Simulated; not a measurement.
**HfO2: deformation potentials from strained cells**

Aim: how do the band edges of HfO2 move and split under small strains? The cell was relaxed beforehand at this level; its volume lies 0.9 % over that of the starting entry.

Method: DFT PBEsol, scalar-relativistic, plane waves, PAW; PAW set soft_1.

## 1. The structure

The structure is tetragonal, space group P4_2/mnm (No. 136). The conventional cell has a = 4.831 Å, b = 4.831 Å, c = 3.210 Å, α = 90.00°, β = 90.00°, γ = 90.00°. Nearest to Hf lie 6 O at 2.08 to 2.09 Å. Nearest to O lie 3 Hf at 2.08 to 2.09 Å. Farther neighbours and most contacts between anions are not listed.

## 2. Tighter thresholds

The runs that follow take small differences, which need a base closer to rest than an ordinary relaxation gives.

Contents of input.yaml:

```yaml
crystal:
  lattice:
    - [4.8306546214, 0.0, 0.0]
    - [0.0, 4.8306546214, 0.0]
    - [0.0, 0.0, 3.210206956]
  atoms:
    - { symbol: Hf, position: [0.0, 0.0, 0.0] }
    - { symbol: Hf, position: [0.5, 0.5, 0.5] }
    - { symbol: O, position: [0.1949803111, 0.8050196889, 0.5] }
    - { symbol: O, position: [0.3050196889, 0.3050196889, 0.0] }
    - { symbol: O, position: [0.6949803111, 0.6949803111, 0.0] }
    - { symbol: O, position: [0.8050196889, 0.1949803111, 0.5] }
kpoints:
  mp_grid: { grid: [4, 4, 6] }
hamiltonian:
  xc: pbesol
  pseudopotentials: { kind: paw, paw: { folder: soft_1 }, xc_functional: pbe }
scf:
  occupations: { method: fixed }
output:
  forces: true
  stress: true
  eigenvalues: true
basis:
  ecutwfc: 600.0
relax:
  adjacent_minimum: "off"
  f_tol: 0.001
  max_steps: 60
  cell: { stress_tol: 0.01 }
```

The run is started by

```
$ dft run input.yaml --threads 4 --pin off --max-ram 16384MiB --backend cpu --events-out ev --progress --plain --runs-dir out
```

Numbers of over 12 decimals in the logs are rounded to 6 here.

The log of the run:

```text
Engine: dft, aarch64-unknown-linux-gnu
Pseudopotentials: kind: paw
Pseudopotential: Hf, paw, valence charge 26, recommended cutoff 420 eV (normal), soft_1/Hf.paw
Pseudopotential: O, paw, valence charge 6, recommended cutoff 420 eV (normal), soft_1/O.paw
Functional definition: PBEsol
  exchange = pbesol_x
  correlation = pbesol_c
Crystal: 6 atoms, lattice volume = 74.911 Å³
[...]
cell:  # Å, volume = 74.9158 Å³
    - [4.830900, 0, 0.0]
    - [0, 4.830900, 0.0]
    - [0.0, 0.0, 3.210091]
  atoms:
    - { symbol: Hf, position: [0, 0, 0.0] }
    - { symbol: Hf, position: [0.5, 0.5, 0.5] }
    - { symbol: O, position: [0.194964, 0.805036, 0.5] }
    - { symbol: O, position: [0.305036, 0.305036, 0.0] }
    - { symbol: O, position: [0.694964, 0.694964, 0.0] }
    - { symbol: O, position: [0.805036, 0.194964, 0.5] }
[key lines of the parts left out:]
SCF converged after 6 iterations
Free energy (F): -33451.804264 eV
Fermi energy:    11.296964 eV
P = ⅓ Tr σ = 0.0015 GPa (0.015 kbar)
```

The job ended after 14 s (4 threads of Arm Neoverse N1, shared host; peak memory 0.51 GiB).

Little changed from the start: no atom moved by 0.005 Å and no cell edge by 0.1 %.

A gap read on the k-mesh alone can miss the band edges.

This step gave:

```yaml
free_energy: -33451.8043 eV
pressure: 0.001457 GPa
energy_per_atom: -5575.3007 eV
volume_per_atom: 12.49 Å³/atom
vbm_k: 0, 0, 0
cbm_k: 0, 0, 0
gap_on_the_ground_state_mesh: 3.894 eV
direct_gap_on_the_ground_state_mesh: 3.894 eV
```

## 3. Effective masses

Central differences along 13 directions give the curvature at each extremum. Two step lengths are used, which the caption names.

Contents of input.yaml:

```yaml
crystal:
  lattice:
    - [4.8309001334, 0.0, 0.0]
    - [0.0, 4.8309001334, 0.0]
    - [0.0, 0.0, 3.2100914206]
  atoms:
    - { symbol: Hf, position: [0.0, 0.0, 0.0] }
    - { symbol: Hf, position: [0.5, 0.5, 0.5] }
    - { symbol: O, position: [0.194963545, 0.805036455, 0.5] }
    - { symbol: O, position: [0.305036455, 0.305036455, 0.0] }
    - { symbol: O, position: [0.694963545, 0.694963545, 0.0] }
    - { symbol: O, position: [0.805036455, 0.194963545, 0.5] }
kpoints:
  mp_grid: { grid: [4, 4, 6] }
hamiltonian:
  xc: pbesol
  pseudopotentials: { kind: paw, paw: { folder: soft_1 }, xc_functional: pbe }
scf:
  occupations: { method: gaussian, width: 0.01 }
  n_extra_bands: 12
output:
  eigenvalues: true
  eigenstates:
    kpoints:
      - [0.0, 0.0, 0.0]
      - [0.006150893, 0.0, 0.0]
      - [0.0, 0.006150893, 0.0]
      - [0.0, 0.0, 0.004087215]
      - [0.004349338, 0.004349338, 0.0]
      - [0.004349338, -0.004349338, 0.0]
      - [0.004349338, 0.0, 0.002890098]
      - [0.004349338, 0.0, -0.002890098]
      [... 257 more points cut here ...]
basis:
  ecutwfc: 600.0
checkpoint:
  read: start.run
  write: ck
  compress: false
  write_wavefunctions: false
  write_every: 100000
```

The log of the run:

```text
Warning: checkpoint.read: basis.xc_grid differs: saved 2, current 1 (points along each axis for each point of the dense box; where the key is left out runs that use forces, runs that use the stress, dielectric runs by a finite field, finite-displacement phonons, runs of phonons.displacement_patterns under a GGA or a meta-GGA, phonons by method: dfpt, dielectric runs by the response, runs on support functions, runs on [...]
[...]
--- Band table (eV; the first three rows and the last of 24) ---
  k-point 0: bands = [... 34 lower, 10.6567, 10.9030, 10.9030, 11.2970, 15.1906, 15.3712, 16.4915, 16.8546, ... 8 higher]
  k-point 1: bands = [... 34 lower, 9.7788, 10.5615, 10.5615, 11.1067, 15.7205, 16.1518, 16.3086, 16.7989, ... 8 higher]
  k-point 2: bands = [... 34 lower, 9.7381, 10.2293, 10.2293, 10.3858, 16.2681, 16.5929, 17.0729, 17.0729, ... 8 higher]
  k-point 23: bands = [... 34 lower, 10.2279, 10.2279, 10.8282, 10.8282, 16.3839, 16.3839, 17.0975, 17.0975, ... 8 higher]
[key lines of the parts left out:]
SCF converged after 2 iterations
Free energy (F): -33451.804285 eV
Fermi energy:    13.243763 eV
```

It took 27 s on 4 threads; peak memory 0.96 GiB; 1.8 min of CPU time.

Numbers from this step:

* gap: 3.894 eV
* least direct gap at the extrema: 3.894 eV

Principal masses from central differences at 0.008 and 0.03 1/Å; none where several bands meet, where no mass tensor could be fitted or where the gap at the point is too small for a parabola. Band extrema:

| band | point | k1 | k2 | k3 | valleys in the zone | degeneracy | E - E_VBM (eV) | direct gap there (eV) | m1 (m_e) | m2 (m_e) | m3 (m_e) | DOS mass of one valley (m_e) | conductivity mass (m_e) | non-parabolicity (1/eV) |
| --- | --- | --- | --- | --- | --- | --- | --- | --- | --- | --- | --- | --- | --- | --- |
| conduction | Γ | 0 | 0 | 0 | 1 | 1 | 3.894 | 3.894 | 0.602 | 0.794 | 0.794 | 0.724 | 0.718 | - |
| conduction | R | 0 | -0.5 | -0.5 | 2 | 2 | 4.125 | 4.991 | - | - | - | - | - | - |
| conduction | M | -0.5 | -0.5 | 0 | 1 | 2 | 4.159 | 4.898 | - | - | - | - | - | - |
| valence | Γ | 0 | 0 | 0 | 1 | 1 | 0 | 3.894 | 1.98 | 1.98 | 2.4 | 2.11 | 2.1 | - |
| valence | A | -0.5 | -0.5 | -0.5 | 1 | 2 | -0.4688 | 5.556 | - | - | - | - | - | - |

The refined gap is 3.894 eV, within a few meV of the value on the ground-state mesh. Spin–orbit coupling is left out, and with these heavy atoms it can move the edges and change the masses.

## 4. Strained cell: uniform, +0.5 %

Uniform scaling of the cell gives the volume potentials and the stiffness against it.

The cell differs from the one that the last finished run ended in (a 4.831 → 4.855 Å, b 4.831 → 4.855 Å, c 3.210 → 3.226 Å).

Contents of input.yaml:

```yaml
crystal:
  lattice:
    - [4.8550546341, 0.0, 0.0]
    - [0.0, 4.8550546341, 0.0]
    - [0.0, 0.0, 3.2261418777]
  atoms:
    - { symbol: Hf, position: [0.0, 0.0, 0.0] }
    - { symbol: Hf, position: [0.5, 0.5, 0.5] }
    - { symbol: O, position: [0.194963545, 0.805036455, 0.5] }
    - { symbol: O, position: [0.305036455, 0.305036455, 0.0] }
    - { symbol: O, position: [0.694963545, 0.694963545, 0.0] }
    - { symbol: O, position: [0.805036455, 0.194963545, 0.5] }
kpoints:
  mp_grid: { grid: [4, 4, 6] }
hamiltonian:
  xc: pbesol
  pseudopotentials: { kind: paw, paw: { folder: soft_1 }, xc_functional: pbe }
scf:
  occupations: { method: gaussian, width: 0.01 }
  n_extra_bands: 9
output:
  forces: true
  stress: true
  eigenvalues: true
  eigenstates:
    kpoints:
      - [0.0, 0.0, 0.0]
      - [0.0, 0.5, 0.5]
      - [0.5, 0.0, 0.5]
      - [0.5, 0.5, 0.0]
      - [0.0, 0.0, 0.0]
  write_potential: true
  volumetric_format: npy
basis:
  ecutwfc: 600.0
relax:
  adjacent_minimum: "off"
  f_tol: 0.002
  max_steps: 30
```

The log of the run:

```text
[...]
--- Relaxed structure (3 steps of the walk, 3 accepted, 0 SCFs on fresh bases) ---
  F+E_penalty+E_count = -33451.79264073 eV   max|allowed force component| = 2.813e-5 eV/Å
  atoms:
    - { symbol: Hf, position: [0, 0, 0] }
    - { symbol: Hf, position: [0.500000, 0.500000, 0.5] }
    - { symbol: O, position: [0.194632, 0.805368, 0.5] }
    - { symbol: O, position: [0.305368, 0.305368, 0] }
    - { symbol: O, position: [0.694632, 0.694632, 0] }
    - { symbol: O, position: [0.805368, 0.194632, 0.5] }
[key lines of the parts left out:]
SCF converged after 5 iterations
Free energy (F): -33451.792641 eV
Fermi energy:    12.990454 eV
P = ⅓ Tr σ = -3.2537 GPa (-32.537 kbar)
```

Elapsed: 13 s, on 4 threads; peak memory 0.52 GiB; 50 s of CPU time.

Hardly anything moved in the relaxation; the energy changed by under 0.2 meV an atom.

From the run's Fermi level; bands 1 to 38 are filled. Levels at the listed points:

```
 k1   k2   k3  band 36 (eV)  band 37 (eV)  band 38 (eV)  band 39 (eV)  band 40 (eV)  band 41 (eV)
  0    0    0        -2.327        -2.327        -1.928         1.928         2.103           3.2
  0  0.5  0.5        -3.648        -2.782        -2.782         2.154         2.154         4.271
0.5    0  0.5        -3.648        -2.782        -2.782         2.154         2.154         4.271
0.5  0.5    0        -2.992        -2.678        -2.678         2.188         2.188         3.611
  0    0    0        -2.327        -2.327        -1.928         1.928         2.103           3.2
```

The pressure is -3.25 GPa.

## 5. Strained cell: uniform, -0.5 %

The opposite sign, so that central differences cancel the even orders.

The cell differs from the one that the last finished run ended in (a 4.855 → 4.807 Å, b 4.855 → 4.807 Å, c 3.226 → 3.194 Å).

input.yaml, as its differences from that of step 4:

```diff
@@ -2,5 +2,5 @@
   lattice:
-    - [4.8550546341, 0.0, 0.0]
-    - [0.0, 4.8550546341, 0.0]
-    - [0.0, 0.0, 3.2261418777]
+    - [4.8067456327, 0.0, 0.0]
+    - [0.0, 4.8067456327, 0.0]
+    - [0.0, 0.0, 3.1940409635]
   atoms:
```

The log of the run:

```text
[...]
Crystal: 6 atoms, lattice volume = 73.798 Å³
Basis set: ecut = 600 eV, 2473 PW (Γ), exchange–correlation on 80×80×54 points (8 copies of the dense FFT grid, shifted against one another)
Bands: 47, of which v1, the nominal top of the filled ones, is band 38 counted from 1 (37 counted from 0)
Symmetry: 16 space group operations
[...]
--- Relaxed structure (3 steps of the walk, 3 accepted, 0 SCFs on fresh bases) ---
  F+E_penalty+E_count = -33451.79223183 eV   max|allowed force component| = 1.041e-5 eV/Å
  atoms:
    - { symbol: Hf, position: [0, 0, 0.0] }
    - { symbol: Hf, position: [0.5, 0.5, 0.5] }
    - { symbol: O, position: [0.195275, 0.804725, 0.5] }
    - { symbol: O, position: [0.304725, 0.304725, 0.0] }
    - { symbol: O, position: [0.695275, 0.695275, 0.0] }
    - { symbol: O, position: [0.804725, 0.195275, 0.5] }
[key lines of the parts left out:]
SCF converged after 4 iterations
Free energy (F): -33451.792232 eV
Fermi energy:    13.501836 eV
P = ⅓ Tr σ = 3.4921 GPa (34.921 kbar)
```

Run time: 13 s. Hardware: 4 threads; peak memory 0.51 GiB; 47 s of CPU time.

Hardly anything moved in the relaxation; the energy changed by under 0.2 meV an atom.

From the run's Fermi level; bands 1 to 38 are filled. Levels at the listed points:

```
 k1   k2   k3  band 36 (eV)  band 37 (eV)  band 38 (eV)  band 39 (eV)  band 40 (eV)  band 41 (eV)
  0    0    0        -2.353        -2.353        -1.966         1.966         2.151         3.296
  0  0.5  0.5        -3.672        -2.842        -2.842         2.202         2.202         4.438
0.5    0  0.5        -3.672        -2.842        -2.842         2.202         2.202         4.438
0.5  0.5    0        -3.015        -2.693        -2.693         2.235         2.235         3.734
  0    0    0        -2.353        -2.353        -1.966         1.966         2.151         3.296
```

The pressure is 3.49 GPa.

## 6. Strained cell: along x, +0.5 %

A stretch along x gives the potentials and stresses for that axis.

The cell differs from the one that the last finished run ended in (a 4.807 → 4.855 Å, b 4.807 → 4.831 Å, c 3.194 → 3.210 Å).

input.yaml, as its differences from that of step 5:

```diff
@@ -2,5 +2,5 @@
   lattice:
-    - [4.8067456327, 0.0, 0.0]
-    - [0.0, 4.8067456327, 0.0]
-    - [0.0, 0.0, 3.1940409635]
+    - [4.8550546341, 0.0, 0.0]
+    - [0.0, 4.8309001334, 0.0]
+    - [0.0, 0.0, 3.2100914206]
   atoms:
```

The log of the run:

```text
[...]
Crystal: 6 atoms, lattice volume = 75.290 Å³
Basis set: ecut = 600 eV, 2513 PW (Γ), exchange–correlation on 80×80×54 points (8 copies of the dense FFT grid, shifted against one another)
Bands: 47, of which v1, the nominal top of the filled ones, is band 38 counted from 1 (37 counted from 0)
Symmetry: 8 space group operations
[...]
F+E_penalty+E_count = -33451.80266244 eV   max|allowed force component| = 6.099e-5 eV/Å
  atoms:
    - { symbol: Hf, position: [0, 0, 0.0] }
    - { symbol: Hf, position: [0.500000, 0.500000, 0.500000] }
    - { symbol: O, position: [0.194385, 0.804479, 0.500000] }
    - { symbol: O, position: [0.305615, 0.304479, 0.0] }
    - { symbol: O, position: [0.694385, 0.695521, 0.0] }
    - { symbol: O, position: [0.805615, 0.195521, 0.500000] }
[key lines of the parts left out:]
SCF converged after 5 iterations
Free energy (F): -33451.802662 eV
Fermi energy:    13.152319 eV
P = ⅓ Tr σ = -1.0242 GPa (-10.242 kbar)
```

The job ended after 19 s (4 threads; peak memory 0.55 GiB; 73 s of CPU time).

Hardly anything moved in the relaxation; the energy changed by under 0.2 meV an atom.

From the run's Fermi level; bands 1 to 38 are filled. Levels at the listed points:

| k1 | k2 | k3 | band 36 (eV) | band 37 (eV) | band 38 (eV) | band 39 (eV) | band 40 (eV) | band 41 (eV) |
| --- | --- | --- | --- | --- | --- | --- | --- | --- |
| 0 | 0 | 0 | -2.345 | -2.33 | -1.938 | 1.938 | 2.13 | 3.237 |
| 0 | 0.5 | 0.5 | -3.651 | -2.786 | -2.786 | 2.187 | 2.187 | 4.36 |
| 0.5 | 0 | 0.5 | -3.649 | -2.813 | -2.813 | 2.158 | 2.158 | 4.348 |
| 0.5 | 0.5 | 0 | -2.99 | -2.688 | -2.688 | 2.2 | 2.2 | 3.666 |
| 0 | 0 | 0 | -2.345 | -2.33 | -1.938 | 1.938 | 2.13 | 3.237 |

## 7. Strained cell: along x, -0.5 %

The same strain reversed: the difference of the two runs gives the linear term.

The cell differs from the one that the last finished run ended in (a 4.855 → 4.807 Å).

input.yaml, as its differences from that of step 6:

```diff
@@ -2,3 +2,3 @@
   lattice:
-    - [4.8550546341, 0.0, 0.0]
+    - [4.8067456327, 0.0, 0.0]
     - [0.0, 4.8309001334, 0.0]
```

The log of the run:

```text
[...]
Crystal: 6 atoms, lattice volume = 74.541 Å³
Basis set: ecut = 600 eV, 2505 PW (Γ), exchange–correlation on 80×80×54 points (8 copies of the dense FFT grid, shifted against one another)
Bands: 47, of which v1, the nominal top of the filled ones, is band 38 counted from 1 (37 counted from 0)
Symmetry: 8 space group operations
[...]
F+E_penalty+E_count = -33451.80265226 eV   max|allowed force component| = 2.538e-4 eV/Å
  atoms:
    - { symbol: Hf, position: [0, 0.0, 0.0] }
    - { symbol: Hf, position: [0.5, 0.500000, 0.500000] }
    - { symbol: O, position: [0.195587, 0.805648, 0.500000] }
    - { symbol: O, position: [0.304413, 0.305648, 0.0] }
    - { symbol: O, position: [0.695587, 0.694352, 0.0] }
    - { symbol: O, position: [0.804413, 0.194352, 0.500000] }
[key lines of the parts left out:]
SCF converged after 6 iterations
Free energy (F): -33451.802652 eV
Fermi energy:    13.335761 eV
P = ⅓ Tr σ = 1.0515 GPa (10.515 kbar)
```

Elapsed: 19 s, on 4 threads; peak memory 0.55 GiB; 74 s of CPU time.

Hardly anything moved in the relaxation; the energy changed by under 0.2 meV an atom.

From the run's Fermi level; bands 1 to 38 are filled. Levels at the listed points:

```csv
k1,k2,k3,band 36 (eV),band 37 (eV),band 38 (eV),band 39 (eV),band 40 (eV),band 41 (eV)
0,0,0,-2.35,-2.337,-1.956,1.956,2.124,3.258
0,0.5,0.5,-3.67,-2.838,-2.838,2.17,2.17,4.348
0.5,0,0.5,-3.671,-2.811,-2.811,2.2,2.2,4.361
0.5,0.5,0,-3.018,-2.684,-2.684,2.224,2.224,3.68
0,0,0,-2.35,-2.337,-1.956,1.956,2.124,3.258
```

## 8. Strained cell: along z, +0.5 %

A stretch along z gives the potentials and stresses for that axis.

The cell differs from the one that the last finished run ended in (a 4.807 → 4.831 Å, c 3.210 → 3.226 Å).

input.yaml, as its differences from that of step 7:

```diff
@@ -2,5 +2,5 @@
   lattice:
-    - [4.8067456327, 0.0, 0.0]
+    - [4.8309001334, 0.0, 0.0]
     - [0.0, 4.8309001334, 0.0]
-    - [0.0, 0.0, 3.2100914206]
+    - [0.0, 0.0, 3.2261418777]
   atoms:
```

The log of the run:

```text
[...]
Crystal: 6 atoms, lattice volume = 75.290 Å³
Basis set: ecut = 600 eV, 2521 PW (Γ), exchange–correlation on 80×80×54 points (8 copies of the dense FFT grid, shifted against one another)
Bands: 47, of which v1, the nominal top of the filled ones, is band 38 counted from 1 (37 counted from 0)
Symmetry: 16 space group operations
[...]
--- Relaxed structure (3 steps of the walk, 3 accepted, 0 SCFs on fresh bases) ---
  F+E_penalty+E_count = -33451.80153152 eV   max|allowed force component| = 2.285e-5 eV/Å
  atoms:
    - { symbol: Hf, position: [0, 0, 0.0] }
    - { symbol: Hf, position: [0.5, 0.5, 0.5] }
    - { symbol: O, position: [0.194665, 0.805335, 0.5] }
    - { symbol: O, position: [0.305335, 0.305335, 0.0] }
    - { symbol: O, position: [0.694665, 0.694665, 0.0] }
    - { symbol: O, position: [0.805335, 0.194665, 0.5] }
[key lines of the parts left out:]
SCF converged after 4 iterations
Free energy (F): -33451.801532 eV
Fermi energy:    13.171401 eV
P = ⅓ Tr σ = -1.2769 GPa (-12.769 kbar)
```

Run time: 13 s. Hardware: 4 threads; peak memory 0.51 GiB; 48 s of CPU time.

From the run's Fermi level; bands 1 to 38 are filled. Levels at the listed points:

```csv
k1,k2,k3,band 36 (eV),band 37 (eV),band 38 (eV),band 39 (eV),band 40 (eV),band 41 (eV)
0,0,0,-2.333,-2.333,-1.946,1.946,2.097,3.221
0,0.5,0.5,-3.668,-2.807,-2.807,2.167,2.167,4.271
0.5,0,0.5,-3.668,-2.807,-2.807,2.167,2.167,4.271
0.5,0.5,0,-3.02,-2.675,-2.675,2.212,2.212,3.626
0,0,0,-2.333,-2.333,-1.946,1.946,2.097,3.221
```

(Part 1 of 2 ends here.)

[Launcher and loader lines and one remark on files are left out of these logs.]

[Logs are printed without paths, hosts, clocks, repeated set-up lines and the standing remarks that a program may print on its own settings, such as how far it seeks lower states.]

[Hosts, paths, dates, database ids (printed as entryN), source tags and the programs' standing remarks are cut or masked in the printed files.]
